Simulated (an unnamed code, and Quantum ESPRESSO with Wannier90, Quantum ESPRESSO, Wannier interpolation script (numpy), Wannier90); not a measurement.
**ZrN in the unnamed code and in Quantum ESPRESSO with Wannier90**

Aim: run one cell of ZrN through two programs and see how far the Hall conductivities agree.

Method: PBE, plane waves, spinors with spin–orbit coupling; Wannier interpolation, in the unnamed code, and Quantum ESPRESSO with Wannier90.

This is a report of a sequence of runs, with most program output left out.

The database entry behind the starting cell differs from later determinations by our own check (an axis about 0.5 % long against later determinations), so it need not match the best structure at ambient conditions.

### Step 1. Starting point

The structure is cubic, space group Fm-3m (No. 225). Conventional cell: a = 4.600 Å, b = 4.600 Å, c = 4.600 Å, α = 90.00°, β = 90.00°, γ = 90.00°. Zr has 6 N at 2.30 Å nearest. Nearest to N lie 6 Zr at 2.30 Å. Farther neighbours and most contacts between anions are not listed.

The cell is taken from the Crystallography Open Database. 

### Step 2. SCF on spinors, the unnamed code

Without spin–orbit coupling the spin Hall conductivity of a non-magnetic crystal vanishes, so the run uses two-component states. It also sets the energy scale for the windows of the Wannier step. A path through the zone is solved too, as a test for the model.

Input file input.yaml:

```yaml
crystal:
  lattice:
    - [0.0, 2.3, 2.3]
    - [2.3, 0.0, 2.3]
    - [2.3, 2.3, 0.0]
  atoms:
    - { symbol: Zr, position: [0.5, 0.5, 0.5] }
    - { symbol: "N", position: [0.0, 0.0, 0.0] }
kpoints:
  mp_grid: { grid: [8, 8, 8] }
  band_path:
    path:
      - [0.0, 0.0, 0.0]
      - [0.5, 0.0, 0.5]
      - [0.625, 0.25, 0.625]
      - [0.375, 0.375, 0.75]
      - [0.0, 0.0, 0.0]
      - [0.5, 0.5, 0.5]
    npoints: 15
scf:
  occupations: { method: fermi_dirac, width: 0.05 }
  n_extra_bands: 13
  max_iter: 120
hamiltonian:
  xc: pbe
magnetization:
  noncollinear: true
  spin_orbit: true
output:
  write_bands: true
  eigenvalues: true
checkpoint:
  write: ck
```

Launch:

```bash
$ dft run input.yaml --threads 2 --pin off --max-ram 6144MiB --backend cpu --events-out ev --progress --plain --runs-dir out
```

It took 4 s on 2 threads of Arm Neoverse V2, shared host; peak memory 0.38 GiB.

Read from the output:

| Quantity | Value |
| --- | --- |
| Fermi energy | 17.50 eV |

The run, held to time reversal, converged; its Fermi energy lies at 17.50 eV on this program's zero.

### Step 3. Wannier functions

The dense sums are done on a tight-binding model made from this coarse mesh. The frozen window covers the Fermi energy, where the model has to be best; the outer window reaches high to give the trial orbitals states to project on.

Trial orbitals: Zr 5s, Zr 4d, N 2s and N 2p (20 spinor functions). The windows are counted from the Fermi energy of the run before: outer to 16.3 eV above it, frozen to 2.4 eV.

input.yaml, the sections that differ from step 2:

```yaml
kpoints:
  mp_grid: { grid: [8, 8, 8] }
checkpoint:
  read: ck
output:
  wannier:
    kmesh: [5, 5, 5]
    projections:
      - { species: Zr, l: s, shell: 5 }
      - { species: Zr, l: d, shell: 4 }
      - { species: "N", l: s, shell: 2 }
      - { species: "N", l: p, shell: 2 }
    seedname: w
    disentanglement: { window: [1.12, 33.82], frozen_window: [1.12, 19.93] }
# crystal, scf, hamiltonian, magnetization: as in step 2
```

Run time: 4.4 s. Hardware: 2 threads; peak memory 0.43 GiB.

The run wrote the overlaps, projections and energies for the next step.

### Step 4. Sums over the zone

The spin Berry curvature peaks sharply where spin–orbit coupling splits states near the Fermi energy, so the sum is repeated on finer meshes, and a temperature smooths the occupation step.

A script picks the subspace from the projections, lowers the spread by a short descent, and takes spin and orbital operators from the orthonormalised projections. Pairs of states closer than 0.02 eV are damped in the spin and orbital sums (the key broadening serves the optics alone). Meshes are rounded to multiples of the Wannier mesh, and the results are averaged over the point group, which imposes its zeros and equalities. The tops of the windows are set anew from the energies on the Wannier mesh. 

Input file berry.in:

```
seed = w
model = projections
fermi_energy = 17.49815
temperature = 300
threads = 2
electrons = 9
meshes = 35 35 35  80 80 80  120 120 120
reduce_mesh = true
outer_window = 1.12 30.77
frozen_window = 1.12 20.18
subspace_iterations = 15
spread_steps = 150
start = atomic
broadening = 0.2
bands_file = bands.tsv
path = 0 0 0  0.5 0 0.5  0.625 0.25 0.625  0.375 0.375 0.75  0 0 0  0.5 0.5 0.5
check_window = 1.5
```

Launch:

```bash
$ python berry.py berry.in
```

Wall time 42 s (2 threads); peak memory 0.24 GiB.

The model follows the run's bands within 1.5 eV of the Fermi energy to 33 meV r.m.s. and 107 meV at worst, inside the 50 and 400 meV that were set as limits.

On the meshes from coarse to fine the spin Hall component z:xy at 300 K reads -70, -100 and -85 (hbar/e) S/cm. The last step changes it by about 19 %, so the sum is not converged.

T = 300 K, mesh [120, 120, 120]. Spin Hall conductivity, z:xy = x:yz = y:zx against shift of the Fermi energy, zero at the neutral filling:

```
shift of the Fermi energy (eV)  spin Hall conductivity, z:xy = x:yz = y:zx ((hbar/e) S/cm)
                         -1.50                                                       -12.9
                         -1.40                                                       -12.5
                         -1.35                                                       -12.3
                         -1.25                                                       -12.1
                         -1.20                                                         -12
                         -1.10                                                       -11.9
                         -1.00                                                       -11.8
                         -0.95                                                       -11.8
                         -0.85                                                       -11.9
                         -0.75                                                       -12.1
                         -0.70                                                       -12.2
                         -0.60                                                       -12.5
                         -0.55                                                       -12.5
                         -0.45                                                        -9.3
                         -0.35                                                           9
                         -0.30                                                        10.8
                         -0.20                                                       -12.3
                         -0.10                                                       -50.4
                         -0.05                                                       -69.1
                          0.00                                                       -84.7
                          0.05                                                       -95.8
                          0.10                                                        -102
                          0.20                                                        -106
                          0.30                                                        -105
                          0.35                                                        -103
                          0.45                                                       -99.3
                          0.55                                                       -95.9
                          0.60                                                       -93.9
                          0.70                                                       -88.6
                          0.75                                                       -83.3
                          0.85                                                       -69.6
                          0.95                                                       -56.7
                          1.00                                                       -55.3
                          1.10                                                         -73
                          1.20                                                       -82.3
                          1.25                                                       -87.2
                          1.35                                                       -86.6
                          1.40                                                       -87.4
                          1.50                                                       -92.1
```

### Step 5. SCF on spinors, Quantum ESPRESSO

The second program starts from the same cell.

Input file scf.in:

```
&control
  calculation = 'scf', prefix = 'w', outdir = './tmp', pseudo_dir = './pseudo'
/
&system
  ibrav = 0, nat = 2, ntyp = 2
  ecutwfc = 71
  occupations = 'smearing', smearing = 'fd', degauss = 0.003675
  nbnd = 31
  noncolin = .true., lspinorb = .true.
/
&electrons
  conv_thr = 1e-09, mixing_beta = 0.4, mixing_mode = 'plain', electron_maxstep = 100
/
CELL_PARAMETERS angstrom
 0.00000000 2.30000000 2.30000000
 2.30000000 0.00000000 2.30000000
 2.30000000 2.30000000 0.00000000
ATOMIC_SPECIES
 Zr 1.0 Zr.upf
 N 1.0 N.upf
ATOMIC_POSITIONS crystal
 Zr 0.50000000 0.50000000 0.50000000
 N 0.00000000 0.00000000 0.00000000
K_POINTS automatic
 8 8 8 0 0 0
```

Launch:

```bash
$ OMP_NUM_THREADS=1 mpirun -n 2 pw.x -nk 2 -in scf.in > scf.out
```

This step gave:

| Quantity | Value |
| --- | --- |
| Fermi energy | 17.62 eV |

The run, held to time reversal, converged; its Fermi energy lies at 17.62 eV on this program's zero.

### Step 6. States on the Wannier mesh

This interface needs every point of a uniform mesh, without symmetry, and many empty states for the outer window.

Input file nscf.in:

```
&control
  calculation = 'nscf', prefix = 'w', outdir = './tmp', pseudo_dir = './pseudo', verbosity = 'low'
/
&system
  ibrav = 0, nat = 2, ntyp = 2
  ecutwfc = 71
  occupations = 'smearing', smearing = 'fd', degauss = 0.003675
  nbnd = 40
  noncolin = .true., lspinorb = .true.
  nosym = .true., noinv = .true.
/
&electrons
  conv_thr = 1e-09, mixing_beta = 0.4, mixing_mode = 'plain', electron_maxstep = 100, diago_full_acc = .true.
/
CELL_PARAMETERS angstrom
 0.00000000 2.30000000 2.30000000
 2.30000000 0.00000000 2.30000000
 2.30000000 2.30000000 0.00000000
ATOMIC_SPECIES
 Zr 1.0 Zr.upf
 N 1.0 N.upf
ATOMIC_POSITIONS crystal
 Zr 0.50000000 0.50000000 0.50000000
 N 0.00000000 0.00000000 0.00000000
K_POINTS crystal
125
 0.0000000000 0.0000000000 0.0000000000 0.00800000
 0.0000000000 0.0000000000 0.2000000000 0.00800000
 0.0000000000 0.0000000000 0.4000000000 0.00800000
 ... (the rest of the uniform mesh)
```

Launch:

```bash
$ OMP_NUM_THREADS=1 mpirun -n 2 pw.x -nk 2 -in nscf.in > nscf.out
```

### Step 7. Overlaps, projections and spin matrices

Overlaps between neighbouring points give spreads and the position operator; the spin matrices serve the spin current.

Input file pw2wan.in:

```
&inputpp
  outdir = './tmp', prefix = 'w', seedname = 'w'
  write_mmn = .true., write_amn = .true., write_spn = .true., spn_formatted = .true.
/
```

Launch:

```bash
$ OMP_NUM_THREADS=1 mpirun -n 2 pw2wannier90.x -in pw2wan.in > pw2wannier90.out
```

### Step 8. Wannier90

The subspace is chosen for smoothness across the zone with the frozen states kept; with no localisation steps the functions are the projections of the trial orbitals on that subspace.

Input file w.win:

```
num_wann = 20
num_bands = 32
exclude_bands = 1-8
dis_win_max = 40.02
dis_froz_max = 20.3
dis_num_iter = 40
dis_conv_tol = 1e-7
dis_mix_ratio = 0.8
num_iter = 0
conv_tol = 1e-6
conv_window = 4
num_print_cycles = 50
guiding_centres = true
spinors = true
spn_formatted = true
write_u_matrices = true
begin projections
f=0.500000,0.500000,0.500000:s;d
f=0.000000,0.000000,0.000000:s;p
end projections
begin unit_cell_cart
ang
 0.00000000 2.30000000 2.30000000
 2.30000000 0.00000000 2.30000000
 2.30000000 2.30000000 0.00000000
end unit_cell_cart
begin atoms_frac
Zr 0.50000000 0.50000000 0.50000000
N 0.00000000 0.00000000 0.00000000
end atoms_frac
mp_grid = 5 5 5
begin kpoints
 0.0000000000 0.0000000000 0.0000000000
 0.0000000000 0.0000000000 0.2000000000
 0.0000000000 0.0000000000 0.4000000000
 ... (the rest of the uniform mesh)
end kpoints
```

Launch:

```bash
$ OMP_NUM_THREADS=1 mpirun -n 2 wannier90.x w > wannier90.out
```

Read from the output:

| Item | Value |
| --- | --- |
| gauge-invariant spread | 22.48 Å² |
| diagonal spread | 8.78e-5 Å² |
| off-diagonal spread | 3.807 Å² |
| total spread | 26.29 Å² |

Interpolated by postw90 (geninterp) along a path through the zone, the model misses the run's bands near the Fermi energy by 34 meV r.m.s. (108 meV at most).

### Step 9. Sums over the zone

The same sums are made on Wannier90's model.

A script takes Wannier90's subspace and gauge as they are, with no iterations of its own, and reads the exact spin matrices. Pairs of states closer than 0.02 eV are damped in the spin and orbital sums (the key broadening serves the optics alone). Meshes are rounded to multiples of the Wannier mesh, and the results are averaged over the point group, which imposes its zeros and equalities. 

Input file berry.in:

```
seed = w
model = wannier90
reduce_mesh = true
fermi_energy = 17.62029
temperature = 300
threads = 2
electrons = 9
meshes = 35 35 35  80 80 80  120 120 120
outer_window = 1.19 40.02
frozen_window = 1.19 20.3
broadening = 0.1
```

Launch:

```bash
$ python berry.py berry.in
```

Elapsed: 45 s, on 2 threads; peak memory 0.23 GiB.

The model follows the run's bands within 1.5 eV of the Fermi energy to 34 meV r.m.s. and 108 meV at worst, inside the 50 and 400 meV that were set as limits.

On the meshes from coarse to fine the spin Hall component z:xy at 300 K reads -72, -109 and -90 (hbar/e) S/cm. The last step changes it by about 22 %, so the sum is not converged.

### Step 10. Side by side

Potentials: PAW in the unnamed code, norm-conserving in Quantum ESPRESSO. Cutoffs 420 and 966 eV, self-consistent meshes 8×8×8 and 8×8×8, smearing 0.05 and 0.05 eV.

```
                                              quantity  unnamed  Quantum ESPRESSO
                spin Hall conductivity ((hbar/e) S/cm)      -85               -90
miss along the path near the Fermi energy, r.m.s. (eV)  0.03339            0.0341
```

The runs together, line z:xy. Table of spin Hall conductivity, z:xy by shift of the Fermi energy, zero at the neutral filling; values in (hbar/e) S/cm:

```csv
shift of the Fermi energy (eV),unnamed code,Quantum ESPRESSO
-1.50,-12.9,-11.2
-1.35,-12.3,-10.7
-1.20,-12,-10.4
-1.05,-11.8,-10.3
-0.95,-11.8,-10.3
-0.80,-12,-10.5
-0.65,-12.3,-10.9
-0.50,-12,-10.5
-0.35,9,13.7
-0.20,-12.3,-7.9
-0.05,-69.1,-71.9
0.00,-84.7,-89.5
0.05,-95.8,-101
0.20,-106,-108
0.35,-103,-103
0.50,-97.5,-96.4
0.65,-92.4,-88.7
0.80,-77,-74.2
0.95,-56.7,-54.3
1.05,-60.6,-59.6
1.20,-82.3,-74.3
1.35,-86.6,-81.3
1.50,-92.1,-86.7
```

### Step 11. Summary of results

* spin Hall conductivity, the unnamed code: -85 (hbar/e) S/cm
* spin Hall conductivity, Quantum ESPRESSO: -90 (hbar/e) S/cm

**Reading.** The spin Hall conductivities, -85 and -90, differ by 5.6 % of the larger, which lies inside the last mesh step of the sums (20), so no difference between the programs is shown. In doubt for the unnamed code: the spin Hall value (not converged in the mesh). In doubt for Quantum ESPRESSO: the spin Hall value (not converged in the mesh). Over the scan the two curves (z:xy) lie furthest apart at a shift of 1.25 eV (-87.2 against -78.4), which is 8.1 % of the larger curve's peak. Both models are summed by one script on like meshes, so this tests the states and the Wannier functions, not the sum. The spin operators differ too: projected for the unnamed code, exact for Quantum ESPRESSO. postw90, at 0 K, on coarse meshes and at the typed Fermi energy, gives a spin Hall component z:xy of -45.8 on 25×25×25; sums at 0 K on such meshes scatter, so these are rough checks. Only the intrinsic part is computed; wherever there are carriers, scattering adds side-jump and skew parts of either sign.

[Logs and program files are shortened in this print: banners, set-up blocks, solver, clock and traceback lines can be left out without a mark of their own.]

[Logs are printed without paths, hosts, clocks, repeated set-up lines and the standing remarks that a program may print on its own settings, such as how far it seeks lower states.]

[Hosts, paths, dates, database ids (printed as entryN), source tags and the programs' standing remarks are cut or masked in the printed files.]

[Where a cell is said to come from a database of computed structures, the database is the Materials Project.]

[Lattice constants of own cells that a recipe calls measured were typed without a cited source.]

[This study's Quantum ESPRESSO runs used version 7.5.]
